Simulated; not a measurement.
# Moving the knobs of a GW run on LaNbO4 (C2/c), part 2 of 2

A base run on LaNbO4 (C2/c), then changed inputs.

G0W0 on LDA, plane waves, PAW. Known limits of the many-body steps: not at the basis limit; f levels unsure; no spin-orbit coupling; coarse k mesh.

So far. Step 2 (The base run: 4×4×4 mesh, 355 empty bands, screening to …): The gap on the mesh goes from 3.66 eV to 5.31 eV, a correction of +1.65 eV. Between the two edge states, bare exchange in place of the xc potential would open the gap by 11.09 eV, and correlation takes back 9.44 eV.

**4. Variant: all filled levels at the zone centre**

input.yaml reads:

```yaml
crystal:
  lattice:
    - [3.6708003299, -5.7595, 0.0]
    - [3.6708003299, 5.7595, 0.0]
    - [-3.4059400324, 0.0, 3.931042379]
  atoms:
    - { symbol: La, position: [0.6299844719, 0.3700155281, 0.25] }
    - { symbol: La, position: [0.3700155281, 0.6299844719, 0.75] }
    - { symbol: Nb, position: [0.1021045416, 0.8978954584, 0.25] }
    - { symbol: Nb, position: [0.8978954584, 0.1021045416, 0.75] }
    - { symbol: O, position: [0.0552478889, 0.6492337013, 0.3415243402] }
    - { symbol: O, position: [0.3507662987, 0.9447521111, 0.1584756598] }
    - { symbol: O, position: [0.9447521111, 0.3507662987, 0.6584756598] }
    - { symbol: O, position: [0.6492337013, 0.0552478889, 0.8415243402] }
    - { symbol: O, position: [0.7953590848, 0.7316029856, 0.8130016407] }
    - { symbol: O, position: [0.2683970144, 0.2046409152, 0.6869983593] }
    - { symbol: O, position: [0.2046409152, 0.2683970144, 0.1869983593] }
    - { symbol: O, position: [0.7316029856, 0.7953590848, 0.3130016407] }
kpoints:
  mp_grid: { grid: [2, 2, 4] }
hamiltonian:
  xc: lda
scf:
  occupations: { method: fixed }
gw:
  n_empty_bands: 377
  ecut_chi: 100
  qp_bands: [lowest, c2]
  qp_kpoints: [[0, 0, 0]]
  screening: { model: contour_deformation }
```

Command:

```sh
dft run input.yaml --threads 24 --pin off --max-ram 82944MiB --backend cuda --events-out ev --progress --plain --runs-dir out --devices 1 --max-vram 78GiB
```

Numbers of over 12 decimals in the logs are rounded to 6 here.

The program printed:

```text
GPUs: using 1 of 1 available (devices: 1).
[...]
Crystal: 12 atoms, lattice volume = 166.220 Å³
Basis set: ecut = 420 eV, 3257 PW (Γ)
Bands: 60, of which v1, the nominal top of the filled ones, is band 48 counted from 1 (47 counted from 0)
Symmetry: 4 space group operations
[...]
k-points: 9 of 16
[...]
SCF iter   1: F=—  HF=-25497.944980 eV  |F-HF|=—  |Δ(HF+E_count)|=         —  Δρ=1.74e-2  dr2=4.70e-1  ethr=1.77e-3  ⟨swp⟩=4.2  Hψ=1798  notcnv=0  defer=87
[...]
SCF iter   8: F=-25497.839843 eV  HF=-25497.839843 eV  |F-HF|=7.17e-10  |Δ(HF+E_count)|=   1.89e-7  Δρ=2.94e-6  dr2=2.20e-8  ethr=1.04e-10  ⟨swp⟩=14.8  Hψ=2418  notcnv=0
SCF 1 converged in 8 iterations: F = -25497.839843 eV  dr2 = 2.20e-8
[...]
SCF converged after 8 iterations
[...]
--- G₀W₀: contour deformation, 6 samples at zero and on the imaginary axis and 7 off it, 16 q-points, 377 empty bands' worth ---
  eigenvalues of the whole cell's RPA ε∞ on this k-mesh (on a slab, of 1 + 4πα/V) = 4.5085, 4.6230, 5.0466; static W/v taken at q = 0 is 0.212161
  bands read: the sum over 425 bands ends inside a degenerate multiplet in 2 slots, whose members it reads at an even weight; the widest, k=2: bands 425 to 426 (counted from 1) at 1/2 each
  `?` marks the rows in doubt; gw_qp.tsv's column doubts and the gw_qp event give each row's grounds
    ik  band        ε_KS         Σx   Σc(E_QP)       V_xc       Z   E_QP_lin       E_QP  E_QP is
     0     1    -45.3182   -44.9101    13.3829   -30.2679  0.6757   -46.6221   -46.5775  root
     0     2    -45.3076   -44.9199    13.3815   -30.2849  0.6749   -46.6042   -46.5610  root
     0     3    -21.7527   -36.3198     8.1814   -26.8851  0.8999   -23.1561   -23.0059  root ?
     0     4    -21.6947   -36.2459     8.1264   -26.9204  0.8438   -22.9799   -22.8938  root
     0     5    -21.6902   -36.2897     8.1004   -26.9759  0.8783   -23.0098   -22.9036  root ?
     0     6    -21.6244   -36.3112     8.0724   -27.0150  0.8592   -22.9547   -22.8483  root ?
     0     7    -21.6232   -36.3916     8.1190   -27.0199  0.8789   -23.0130   -22.8758  root ?
     0     8    -21.6024   -36.3137     8.0444   -27.0749  0.8362   -22.8688   -22.7968  root
     0     9    -20.9792   -33.1751     9.4301   -23.4079  0.6410   -21.3177   -21.3162  root
     0    10    -20.8564   -33.2801     9.3314   -23.6048  0.6355   -21.2025   -21.2002  root
     0    11     -8.0802   -31.7476     9.6626   -20.8361  0.6896    -9.3924    -9.3291  root
     0    12     -7.6669   -32.1617     9.7408   -21.1354  0.6971    -9.0027    -8.9524  root
[...]
0    47      8.3175   -25.3497     4.5348   -20.5425  0.7455     8.0442     8.0452  root
     0    48      8.6258   -25.8464     4.5311   -21.0702  0.7473     8.3799     8.3807  root
     0    49     12.6345   -14.0363    -5.2469   -21.1355  0.7775    14.5362    14.4867  root
     0    50     12.6820   -13.1068    -5.1720   -19.9719  0.7827    14.4144    14.3751  root
```

The job ended after 4.1 s (1 × NVIDIA GB200 (shared by 2 runs) with 24 threads of Arm Neoverse V2, shared host; peak memory 1.5 GiB; 13 s of CPU time).

Absolute levels on the run's own zero. QP, by row, the first 40 of 50 rows:

```
k index  band  KS (eV)  Sigma_x (eV)  Sigma_c (eV)  Vxc (eV)       Z  QP linearised (eV)  QP (eV)  source          doubts
      0     1   -45.32        -44.91         13.38    -30.27  0.6757              -46.62   -46.58    root                
      0     2   -45.31        -44.92         13.38    -30.28  0.6749               -46.6   -46.56    root                
      0     3   -21.75        -36.32         8.181    -26.89  0.8999              -23.16   -23.01    root  energies_apart
      0     4   -21.69        -36.25         8.126    -26.92  0.8438              -22.98   -22.89    root                
      0     5   -21.69        -36.29           8.1    -26.98  0.8783              -23.01    -22.9    root  energies_apart
      0     6   -21.62        -36.31         8.072    -27.02  0.8592              -22.95   -22.85    root  energies_apart
      0     7   -21.62        -36.39         8.119    -27.02  0.8789              -23.01   -22.88    root  energies_apart
      0     8    -21.6        -36.31         8.044    -27.07  0.8362              -22.87    -22.8    root                
      0     9   -20.98        -33.18          9.43    -23.41   0.641              -21.32   -21.32    root                
      0    10   -20.86        -33.28         9.331     -23.6  0.6355               -21.2    -21.2    root                
      0    11    -8.08        -31.75         9.663    -20.84  0.6896              -9.392   -9.329    root                
      0    12   -7.667        -32.16         9.741    -21.14  0.6971              -9.003   -8.952    root                
      0    13    -7.62        -31.73         9.262    -21.17  0.7087              -8.981   -8.922    root                
      0    14   -7.543        -31.74         9.347    -21.13  0.7023              -8.844   -8.806    root                
      0    15   -7.444        -31.98         9.375     -21.3  0.7057              -8.786   -8.755    root                
      0    16   -7.257        -31.82         9.116    -21.33  0.7228              -8.665   -8.624    root                
      0    17   -7.207        -33.09         9.945    -21.78  0.6857              -8.576   -8.576    root                
      0    18   -6.859        -33.51         10.04    -22.12  0.6557              -8.213   -8.206    root                
      0    19   -4.462        -25.97         4.845    -20.28  0.7517              -5.324    -5.31    root                
      0    20   -4.232        -27.12         5.323    -20.85  0.7548              -5.197   -5.175    root                
      0    21   -4.143        -27.51         5.556    -21.01  0.7471              -5.111   -5.088    root                
      0    22   -4.011        -27.06          5.12    -21.02  0.7616              -4.958   -4.938    root                
      0    23   -3.821        -27.86         5.507    -21.38  0.7661              -4.817   -4.795    root                
      0    24   -3.774        -27.58         5.282    -21.37  0.7615              -4.727   -4.706    root                
      0    25    4.423        -23.01         5.132    -17.45  0.6894               3.984     3.99    root                
      0    26    4.598         -24.3         5.106     -18.8  0.7016               4.198    4.202    root                
      0    27    4.686        -22.75         4.976    -17.32  0.6933               4.229    4.234    root                
      0    28    4.821        -22.97         4.874    -17.64   0.702               4.362    4.365    root                
      0    29    4.869         -23.9         4.872    -18.61  0.7078               4.447     4.45    root                
      0    30    5.187           -24         4.706    -18.88  0.7224               4.763    4.768    root                
      0    31    5.816         -23.7         4.728    -18.51  0.7248               5.348    5.353    root                
      0    32    5.909         -24.2         4.771    -19.01  0.7278               5.486    5.489    root                
      0    33    5.999        -25.81         4.657    -20.81   0.738               5.659    5.661    root                
      0    34    6.154        -25.59         4.706    -20.53   0.738               5.802    5.804    root                
      0    35    6.455        -24.35         4.483    -19.51  0.7359               6.091    6.094    root                
      0    36    6.623        -25.13         4.369    -20.46  0.7423               6.317    6.319    root                
      0    37    6.676         -24.9         4.721    -19.77  0.7411                6.27    6.273    root                
      0    38    6.914        -24.21         4.639    -19.13   0.741               6.471    6.474    root                
      0    39    7.061        -24.91         4.689    -19.85  0.7419               6.682    6.684    root                
      0    40    7.314         -25.4         4.545    -20.53  0.7454               6.994    6.995    root
```

Against the base:

```
              setting        base       variant
                 mesh       4×4×4         2×2×4
          empty bands         355           377
screening cutoff (eV)          96           100
         levels asked    v4 to c4  lowest to c2
         points asked  band edges   [[0, 0, 0]]
```

**5. Outcome**

```json
{"base": "5.31 eV, 21 s", "coarser q mesh": "5.33 eV, 3.1 s", "all filled levels at the zone centre": "direct gap at the listed points 5.99 eV, 4.1 s"}
```

What this shows: Coarser q mesh: the gap moves by +0.02 eV and the time by a factor of 0.14; such settings are too crude to quote. The variant differs from the base in mesh, empty bands, screening cutoff and q mesh together, so the change can't be laid to one of them. All filled levels at the zone centre: only the listed points were computed; the least direct gap there is 5.99 eV, with mesh, empty bands, screening cutoff, levels asked and points asked changed against the base. All runs here use a coarse mesh and modest cutoffs; they test settings and are not final values. Empty 4f levels lie among the conduction bands. Their place in the start is unsure; it enters the screening, and the edge itself where they lie low. The many-body steps are scalar-relativistic: spin-orbit coupling is not in them.

[Paths, hosts, dates, memory and timing lines, banners, echoed tables and standing remarks are left out of the program output.]

[Logs are printed without paths, hosts, clocks, repeated set-up lines and the standing remarks that a program may print on its own settings, such as how far it seeks lower states.]

[Runs of the session that timed out or met a known fault of the program may be left out.]

[Cells called generated may have been cut or substituted from an entry of the Crystallography Open Database or the Materials Project.]

[Hosts, paths, dates, database ids (printed as entryN), source tags and the programs' standing remarks are cut or masked in the printed files.]
